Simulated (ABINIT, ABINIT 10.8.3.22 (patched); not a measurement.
**How the form of the self-energy moves the gap of CaO (Fm-3m)**

How much does the gap of CaO (Fm-3m) depend on the approximation to the self-energy?

Main program and level: ABINIT 10.8.3.22 (patched build); PBE and many-body steps on it, plane waves.

### Step 1. Starting point

Symmetry: Fm-3m, No. 225, cubic system. Conventional cell: a = 4.807 Å, b = 4.807 Å, c = 4.807 Å, α = 90.00°, β = 90.00°, γ = 90.00°. Nearest to Ca lie 6 O at 2.40 Å. O has 6 Ca at 2.40 Å nearest. Farther neighbours and most contacts between anions are not listed.

The cell and positions are those that the Materials Project relaxed with its own functionals (PBE, PBE+U or r2SCAN), kept fixed.

### Step 2. Empty states on the mesh, 4×4×4 mesh, 50 bands

This step: ABINIT 10.8.3.22 (patched build); DFT, PBE, plane waves, norm-conserving pseudopotentials.

The sums over transitions need many empty states on a uniform mesh; this step solves for them.

File run.abi:

```
acell 3*1.0 Angstrom
rprim 
  -0.000000000000 2.403555696000 2.403555696000
  2.403555696000 -0.000000000000 2.403555696000
  2.403555696000 2.403555696000 -0.000000000000
ntypat 2
znucl 20 8
natom 2
typat 1 2
xred 
  0.000000000000 0.000000000000 0.000000000000
  0.500000000000 0.500000000000 0.500000000000
pp_dirpath "pseudos"
pseudos "Ca.upf, O.upf"
ecut 36
ngkpt 4 4 4
nshiftk 1
shiftk 0 0 0
kptopt 1
chksymbreak 0
iscf -2
irdden 1
istwfk *1
nband 50
nbdbuf 4
tolwfr 1e-09
nstep 60
prtvol 0
indata_prefix "in"
outdata_prefix "out"
tmpdata_prefix "tmp"
```

On the command line:

```bash
> abinit run.abi > log
```

Numbers of over 12 decimals in the logs are rounded to 6 here.

What it wrote:

```text
.Version 10.8.3.22 of ABINIT. v10.8.2 released Aug 2026.

 Symmetries : space group Fm -3 m (#225); Bravais cF (face-center cubic)
[... echo of the input left out ...]
== DATASET  1 ==================================================================
-   mpi_nproc: 1, omp_nthreads: -1 (-1 if OMP is not activated)

--- !DatasetInfo
iteration_state: {dtset: 1, }
dimensions: {natom: 2, nkpt: 8, mband: 50, nsppol: 1, nspinor: 1, nspden: 1, mpw: 1964, }
cutoff_energies: {ecut:  36.0, pawecutdg:  -1.0, }
[...]
1.95063    1.95063    1.95063    1.99996    2.30554    2.30554    2.30554    2.33112
   2.41726    2.41726    2.41726    2.42411    2.42411    2.42411    2.48729    2.48730
   2.48731    2.52135
 prteigrs : prtvol=0 or 1, do not print more k-points.

== END DATASET(S) ==============================================================
================================================================================

 -outvars: echo values of variables after computation  --------
            nband          50
             nkpt           8
          spgroup         225
 [... the other variables as echoed above ...]

 Calculation completed.
```

Run time: 16 s. Hardware: 1 MPI rank of Arm Neoverse V1, shared host; peak memory 0.07 GiB.

This step gave:

| Item | Value |
| --- | --- |
| gap | 3.662 eV |
| k of the valence top | 0, 0, 0 |
| k of the conduction bottom | 0.5, 0.5, 0 |
| least direct gap | 4.035 eV |
| k points computed | 8 |
| lowest point of the top converged band, above the valence top | 59.3537 eV |

On this mesh the gap is 3.662 eV.

The density comes from a self-consistent run that is not shown.

### Step 3. Screening, 4×4×4 mesh, 46 bands, screening to 152.4 eV

The RPA dielectric matrix is built and inverted for each q.

This step: RPA screening on PBE, plane waves, norm-conserving pseudopotentials.

Edit run.abi of step 2 so:

```diff
@@ -20,10 +20,11 @@
 chksymbreak 0
-iscf -2
-irdden 1
 istwfk *1
-nband 50
-nbdbuf 4
-tolwfr 1e-09
-nstep 60
-prtvol 0
+occopt 1
+irdwfk 1
+optdriver 3
+nband 46
+ecuteps 5.6
+inclvkb 2
+awtr 1
+symchi 1
 indata_prefix "in"
```

On the command line:

```bash
> abinit run.abi > log
```

What it wrote:

```text
.Version 10.8.3.22 of ABINIT. v10.8.2 released Aug 2026.

 Symmetries : space group Fm -3 m (#225); Bravais cF (face-center cubic)
[... echo of the input left out ...]
== DATASET  1 ==================================================================
-   mpi_nproc: 1, omp_nthreads: -1 (-1 if OMP is not activated)

--- !DatasetInfo
iteration_state: {dtset: 1, }
dimensions: {natom: 2, nkpt: 8, mband: 46, nsppol: 1, nspinor: 1, nspden: 1, mpw: 1964, }
cutoff_energies: {ecut:  36.0, pawecutdg:  -1.0, }
electrons: {nelect:   1.60000000E+01, charge:   0.00000000E+00, occopt:   1.00000000E+00, tsmear:   1.00000000E-02, }

 SCREENING: Calculation of the susceptibility and dielectric matrices

 Based on a program developped by R.W. Godby, V. Olevano, G. Onida, and L. Reining.
 Incorporated in ABINIT by V. Olevano, G.-M. Rignanese, and M. Torrent.
.Using double precision arithmetic ; gwpc =  8

[... cell and pseudopotentials left out ...]
--------------------------------------------------------------------------------

 ==== K-mesh for the wavefunctions ====
 Number of points in the irreducible wedge :     8
[... list of points left out ...]
 Together with 48 symmetry operations and time-reversal symmetry
 yields    64 points in the full Brillouin Zone.

 ==== Q-mesh for the screening function ====
 Number of points in the irreducible wedge :     8
[... list of points left out ...]
 Together with 48 symmetry operations and time-reversal symmetry
 yields    64 points in the full Brillouin Zone.

 setmesh: FFT mesh size selected  =    24x   24x   24
          total number of points  =        13824

 vcoul_init : cutoff-mode = AUXILIARY_FUNCTION
 q-points for optical limit:   1
     1)      0.000010    0.000020    0.000030

- screening: taking advantage of time-reversal symmetry
- Maximum band index for partially occupied states nbvw = 8
- Remaining bands to be divided among processors   nbcw = 38
- Number of bands treated by each node ~38

 Number of electrons calculated from density =   16.0000; Expected =   16.0000
 average of density, n =  0.085375
 r_s =    1.4088
 omega_plasma =   28.1852 [eV]

 calculating chi0 at frequencies [eV] :
  1    0.000000E+00    0.000000E+00
  2    0.000000E+00    2.818519E+01

--------------------------------------------------------------------------------
  q-point number  1        q = ( 0.000000, 0.000000, 0.000000) [r.l.u.]
--------------------------------------------------------------------------------
[... chi0 elements left out ...]
 For q-point:  0.000010 0.000020 0.000030
  dielectric constant =   3.6793
  dielectric constant without local fields =   4.0312

  Average fulfillment of the sum rule on Im[epsilon] for q-point    1 :     51.81  [%]
[... wings left out ...]
  q-point number  2        q = ( 0.250000, 0.000000, 0.000000) [r.l.u.]
--------------------------------------------------------------------------------
[... chi0 elements left out ...]
  Average fulfillment of the sum rule on Im[epsilon] for q-point    2 :     68.48  [%]

 [... 6 further q-points ...]
```

Wall time 14 s (1 MPI rank); peak memory 0.15 GiB.

Numbers from this step:

- ε∞ with local fields, on this mesh, along the program's q direction: 3.679
- the same without local fields: 4.031
- plasma frequency: 28.19 eV
- plane waves in the screening matrix: 113

Local fields lower ε∞ by 9 %. On a Γ-centred mesh this coarse the value itself is usually too large, while a short band sum pulls it down.

### Step 4. G0W0, Godby-Needs plasmon pole

The self-energy is evaluated for the states that the input lists, and the levels follow from it, in one-shot runs by the linearised quasiparticle equation.

This step: G0W0 on PBE, plane waves, norm-conserving pseudopotentials.

Edit run.abi of step 3 so:

```diff
@@ -23,8 +23,17 @@
 irdwfk 1
-optdriver 3
+optdriver 4
 nband 46
+gwcalctyp 0
+ecutsigx 36
+symsigma 1
+nkptgw 2
+kptgw 
+  0.0000000000 0.0000000000 0.0000000000
+  0.5000000000 0.5000000000 0.0000000000
+bdgw 
+  6 12
+  7 10
 ecuteps 5.6
-inclvkb 2
-awtr 1
-symchi 1
+irdscr 1
+ppmodel 1
 indata_prefix "in"
```

On the command line:

```bash
> abinit run.abi > log
```

What it wrote:

```text
.Version 10.8.3.22 of ABINIT. v10.8.2 released Aug 2026.

 Symmetries : space group Fm -3 m (#225); Bravais cF (face-center cubic)
[... echo of the input left out ...]
== DATASET  1 ==================================================================
-   mpi_nproc: 1, omp_nthreads: -1 (-1 if OMP is not activated)

--- !DatasetInfo
iteration_state: {dtset: 1, }
dimensions: {natom: 2, nkpt: 8, mband: 46, nsppol: 1, nspinor: 1, nspden: 1, mpw: 1964, }
cutoff_energies: {ecut:  36.0, pawecutdg:  -1.0, }
electrons: {nelect:   1.60000000E+01, charge:   0.00000000E+00, occopt:   1.00000000E+00, tsmear:   1.00000000E-02, }

 SIGMA: Calculation of the GW corrections

 Based on a program developped by R.W. Godby, V. Olevano, G. Onida, and L. Reining.
 Incorporated in ABINIT by V. Olevano, G.-M. Rignanese, and M. Torrent.
.Using double precision arithmetic ; gwpc =  8

[... cell and pseudopotentials left out ...]
--------------------------------------------------------------------------------

 ==== K-mesh for the wavefunctions ====
 Number of points in the irreducible wedge :     8
[... list of points left out ...]
 Together with 48 symmetry operations and time-reversal symmetry
 yields    64 points in the full Brillouin Zone.

 ==== Q-mesh for screening function ====
 Number of points in the irreducible wedge :     8
[... list of points left out ...]
 Together with 48 symmetry operations and time-reversal symmetry
 yields    64 points in the full Brillouin Zone.

 vcoul_init : cutoff-mode = AUXILIARY_FUNCTION
 q-points for optical limit:   1
     1)      0.000010    0.000020    0.000030
 setmesh: FFT mesh size selected  =    36x   36x   36
          total number of points  =        46656

 Number of electrons calculated from density =   16.0000; Expected =   16.0000
 average of density, n =  0.085375
 r_s =    1.4088
 omega_plasma =   28.1852 [eV]

 === KS Band Gaps ===
  >>>> For spin  1
   Minimum direct gap =   4.0354 [eV], located at k-point      :   0.5000  0.5000  0.0000
   Fundamental gap    =   3.6617 [eV], Top of valence bands at :   0.0000  0.0000  0.0000
                                       Bottom of conduction at :   0.5000  0.5000  0.0000
 SIGMA fundamental parameters:
 PLASMON POLE MODEL  1
 number of plane-waves for SigmaX                 1917
 number of plane-waves for SigmaC and W            113
 number of plane-waves for wavefunctions          1917
 number of bands                                    46
 number of independent spin polarizations            1
 number of spinorial components                      1
 number of k-points in IBZ                           8
 number of q-points in IBZ                           8
 number of symmetry operations                      48
 number of k-points in BZ                           64
 number of q-points in BZ                           64
 number of frequencies for dSigma/dE                 9
 frequency step for dSigma/dE [eV]                0.25
 number of omega for Sigma on real axis              0
 max omega for Sigma on real axis  [eV]           0.00
 zcut for avoiding poles [eV]                     0.10

 EPSILON^-1 parameters (SCR file):
 dimension of the eps^-1 matrix on file            113
 dimension of the eps^-1 matrix used               113
 number of plane-waves for wavefunctions          1917
 number of bands                                    46
 number of q-points in IBZ                           8
 number of frequencies                               2
 number of real frequencies                          1
 number of imag frequencies                          1

 matrix elements of self-energy operator (all in [eV])

 Perturbative Calculation

--- !SelfEnergy_ee
iteration_state: {dtset: 1, }
kpoint     : [   0.000,    0.000,    0.000, ]
spin       : 1
KS_gap     :    4.745
QP_gap     :    6.052
Delta_QP_KS:    1.308
data: !SigmaeeData |
     Band     E0 <VxcDFT>   SigX SigC(E0)      Z dSigC/dE  Sig(E)    E-E0       E
        6   5.095 -19.399 -24.614   4.505   0.790  -0.266 -19.960  -0.562   4.534
        7   5.095 -19.399 -24.614   4.505   0.790  -0.266 -19.960  -0.562   4.534
        8   5.095 -19.399 -24.614   4.505   0.790  -0.266 -19.960  -0.562   4.534
        9   9.840 -10.909  -6.359  -3.669   0.846  -0.181 -10.163   0.746  10.586
       10  11.332 -13.905  -6.986  -4.239   0.843  -0.187 -11.646   2.259  13.591
       11  11.332 -13.905  -6.986  -4.239   0.843  -0.187 -11.646   2.259  13.591
       12  11.332 -13.905  -6.986  -4.239   0.843  -0.187 -11.646   2.259  13.591

--- !SelfEnergy_ee
iteration_state: {dtset: 1, }
kpoint     : [   0.500,    0.500,    0.000, ]
spin       : 1
KS_gap     :    4.035
QP_gap     :    6.215
Delta_QP_KS:    2.180
data: !SigmaeeData |
     Band     E0 <VxcDFT>   SigX SigC(E0)      Z dSigC/dE  Sig(E)    E-E0       E
        7   4.721 -18.930 -24.281   4.482   0.791  -0.265 -19.617  -0.687   4.035
        8   4.721 -18.930 -24.281   4.482   0.791  -0.265 -19.617  -0.687   4.035
        9   8.757 -11.435  -5.853  -3.828   0.852  -0.174  -9.942   1.493  10.250
       10  13.145 -16.134  -8.827  -4.238   0.835  -0.198 -13.572   2.562  15.707

== END DATASET(S) ==============================================================
================================================================================

 -outvars: echo values of variables after computation  --------
           etotal      0.0000000000E+00
            nband          46
             nkpt           8
          spgroup         225
 [... the other variables as echoed above ...]

 Calculation completed.
```

Run time: 6.2 s. Hardware: 1 MPI rank; peak memory 0.16 GiB.

This step gave:

```
G0W0 gap on the points computed              : 5.716 eV
starting gap on the mesh                     : 3.662 eV
k of the valence top                         : 0, 0, 0
k of the conduction bottom                   : 0.5, 0.5, 0
Z at the valence top                         : 0.79
Z at the conduction bottom                   : 0.852
least direct G0W0 gap on the computed points : 6.052 eV
```

The gap on the mesh goes from 3.66 eV to 5.72 eV, a correction of +2.05 eV.

### Step 5. G0W0, Hybertsen-Louie plasmon pole

Edit run.abi of step 4 so:

```diff
@@ -37,3 +37,3 @@
 irdscr 1
-ppmodel 1
+ppmodel 2
 indata_prefix "in"
```

On the command line:

```bash
> abinit run.abi > log
```

What it wrote:

```text
.Version 10.8.3.22 of ABINIT. v10.8.2 released Aug 2026.

 Symmetries : space group Fm -3 m (#225); Bravais cF (face-center cubic)
[... echo of the input left out ...]
== DATASET  1 ==================================================================
-   mpi_nproc: 1, omp_nthreads: -1 (-1 if OMP is not activated)

--- !DatasetInfo
iteration_state: {dtset: 1, }
dimensions: {natom: 2, nkpt: 8, mband: 46, nsppol: 1, nspinor: 1, nspden: 1, mpw: 1964, }
cutoff_energies: {ecut:  36.0, pawecutdg:  -1.0, }
electrons: {nelect:   1.60000000E+01, charge:   0.00000000E+00, occopt:   1.00000000E+00, tsmear:   1.00000000E-02, }

 SIGMA: Calculation of the GW corrections

 Based on a program developped by R.W. Godby, V. Olevano, G. Onida, and L. Reining.
 Incorporated in ABINIT by V. Olevano, G.-M. Rignanese, and M. Torrent.
.Using double precision arithmetic ; gwpc =  8

[... cell and pseudopotentials left out ...]
--------------------------------------------------------------------------------

 ==== K-mesh for the wavefunctions ====
 Number of points in the irreducible wedge :     8
[... list of points left out ...]
 Together with 48 symmetry operations and time-reversal symmetry
 yields    64 points in the full Brillouin Zone.

 ==== Q-mesh for screening function ====
 Number of points in the irreducible wedge :     8
[... list of points left out ...]
 Together with 48 symmetry operations and time-reversal symmetry
 yields    64 points in the full Brillouin Zone.

 vcoul_init : cutoff-mode = AUXILIARY_FUNCTION
 q-points for optical limit:   1
     1)      0.000010    0.000020    0.000030
 setmesh: FFT mesh size selected  =    36x   36x   36
          total number of points  =        46656

 Number of electrons calculated from density =   16.0000; Expected =   16.0000
[...]
number of omega for Sigma on real axis              0
 max omega for Sigma on real axis  [eV]           0.00
 zcut for avoiding poles [eV]                     0.10

 EPSILON^-1 parameters (SCR file):
 dimension of the eps^-1 matrix on file            113
 dimension of the eps^-1 matrix used               113
 number of plane-waves for wavefunctions          1917
 number of bands                                    46
 number of q-points in IBZ                           8
 number of frequencies                               2
 number of real frequencies                          1
 number of imag frequencies                          1

 matrix elements of self-energy operator (all in [eV])

 Perturbative Calculation

--- !SelfEnergy_ee
iteration_state: {dtset: 1, }
kpoint     : [   0.000,    0.000,    0.000, ]
spin       : 1
KS_gap     :    4.745
QP_gap     :    6.079
Delta_QP_KS:    1.334
data: !SigmaeeData |
     Band     E0 <VxcDFT>   SigX SigC(E0)      Z dSigC/dE  Sig(E)    E-E0       E
        6   5.095 -19.399 -24.614   4.196   0.825  -0.212 -20.240  -0.841   4.254
        7   5.095 -19.399 -24.614   4.196   0.825  -0.212 -20.240  -0.841   4.254
        8   5.095 -19.399 -24.614   4.196   0.825  -0.212 -20.240  -0.841   4.254
[...]
--- !SelfEnergy_ee
iteration_state: {dtset: 1, }
kpoint     : [   0.500,    0.500,    0.000, ]
spin       : 1
KS_gap     :    4.035
QP_gap     :    6.271
Delta_QP_KS:    2.235
data: !SigmaeeData |
     Band     E0 <VxcDFT>   SigX SigC(E0)      Z dSigC/dE  Sig(E)    E-E0       E
[...]
9   8.757 -11.435  -5.853  -4.136   0.887  -0.127 -10.152   1.283  10.040
       10  13.145 -16.134  -8.827  -4.491   0.887  -0.128 -13.637   2.497  15.642

== END DATASET(S) ==============================================================
================================================================================

 -outvars: echo values of variables after computation  --------
           etotal      0.0000000000E+00
            nband          46
             nkpt           8
          spgroup         225
 [... the other variables as echoed above ...]

 Calculation completed.
```

Wall time 6 s (1 MPI rank); peak memory 0.16 GiB.

Numbers from this step:

- G0W0 gap on the points computed: 5.786 eV
- starting gap on the mesh: 3.662 eV
- k of the valence top: 0, 0, 0
- k of the conduction bottom: 0.5, 0.5, 0
- Z at the valence top: 0.825
- Z at the conduction bottom: 0.887
- least direct G0W0 gap on the computed points: 6.079 eV

Against G0W0 in ABINIT (4×4×4 mesh, 46 bands, screening to 152.4 eV, Godby-Needs plasmon pole), the gap moves by +0.070 eV.

### Step 6. G0W0, von der Linden-Horsch plasmon pole

Edit run.abi of step 5 so:

```diff
@@ -37,3 +37,3 @@
 irdscr 1
-ppmodel 2
+ppmodel 3
 indata_prefix "in"
```

On the command line:

```bash
> abinit run.abi > log
```

What it wrote:

```text
.Version 10.8.3.22 of ABINIT. v10.8.2 released Aug 2026.

 Symmetries : space group Fm -3 m (#225); Bravais cF (face-center cubic)
[... echo of the input left out ...]
== DATASET  1 ==================================================================
-   mpi_nproc: 1, omp_nthreads: -1 (-1 if OMP is not activated)

--- !DatasetInfo
iteration_state: {dtset: 1, }
dimensions: {natom: 2, nkpt: 8, mband: 46, nsppol: 1, nspinor: 1, nspden: 1, mpw: 1964, }
cutoff_energies: {ecut:  36.0, pawecutdg:  -1.0, }
[...]
Band     E0 <VxcDFT>   SigX SigC(E0)      Z dSigC/dE  Sig(E)    E-E0       E
[...]
9   8.757 -11.435  -5.853  -4.162   0.903  -0.108 -10.153   1.282  10.039
       10  13.145 -16.134  -8.827  -4.366   0.891  -0.123 -13.515   2.619  15.764

== END DATASET(S) ==============================================================
================================================================================

 -outvars: echo values of variables after computation  --------
           etotal      0.0000000000E+00
            nband          46
             nkpt           8
          spgroup         225
 [... the other variables as echoed above ...]

 Calculation completed.
```

Elapsed: 4 s, on 1 MPI rank; peak memory 0.16 GiB.

Numbers from this step:

```yaml
g0w0_gap_on_the_points_computed: 5.709 eV
starting_gap_on_the_mesh: 3.662 eV
k_of_the_valence_top: 0, 0, 0
k_of_the_conduction_bottom: 0.5, 0.5, 0
least_direct_g0w0_gap_on_the_computed_points: 5.996 eV
```

Against G0W0 in ABINIT (4×4×4 mesh, 46 bands, screening to 152.4 eV, Godby-Needs plasmon pole), the gap moves by −0.007 eV.

(Part 1 of 2 ends here.)

[Paths, hosts, dates, memory and timing lines, banners, echoed tables and standing remarks are left out of the program output.]

[Logs are printed without paths, hosts, clocks, repeated set-up lines and the standing remarks that a program may print on its own settings, such as how far it seeks lower states.]

[Runs of the session that timed out or met a known fault of the program may be left out.]

[Hosts, paths, dates, database ids (printed as entryN), source tags and the programs' standing remarks are cut or masked in the printed files.]

[G0W0 gaps are taken among the corrected bands and points alone; a level outside them can change the order at an edge.]

[Where the unnamed code stands beside ABINIT at settings called matched, ABINIT's density can come from a denser mesh and the files from another edition; pairs whose starting gaps differed by over 0.03 eV were left out, so agreement reads better than it is.]
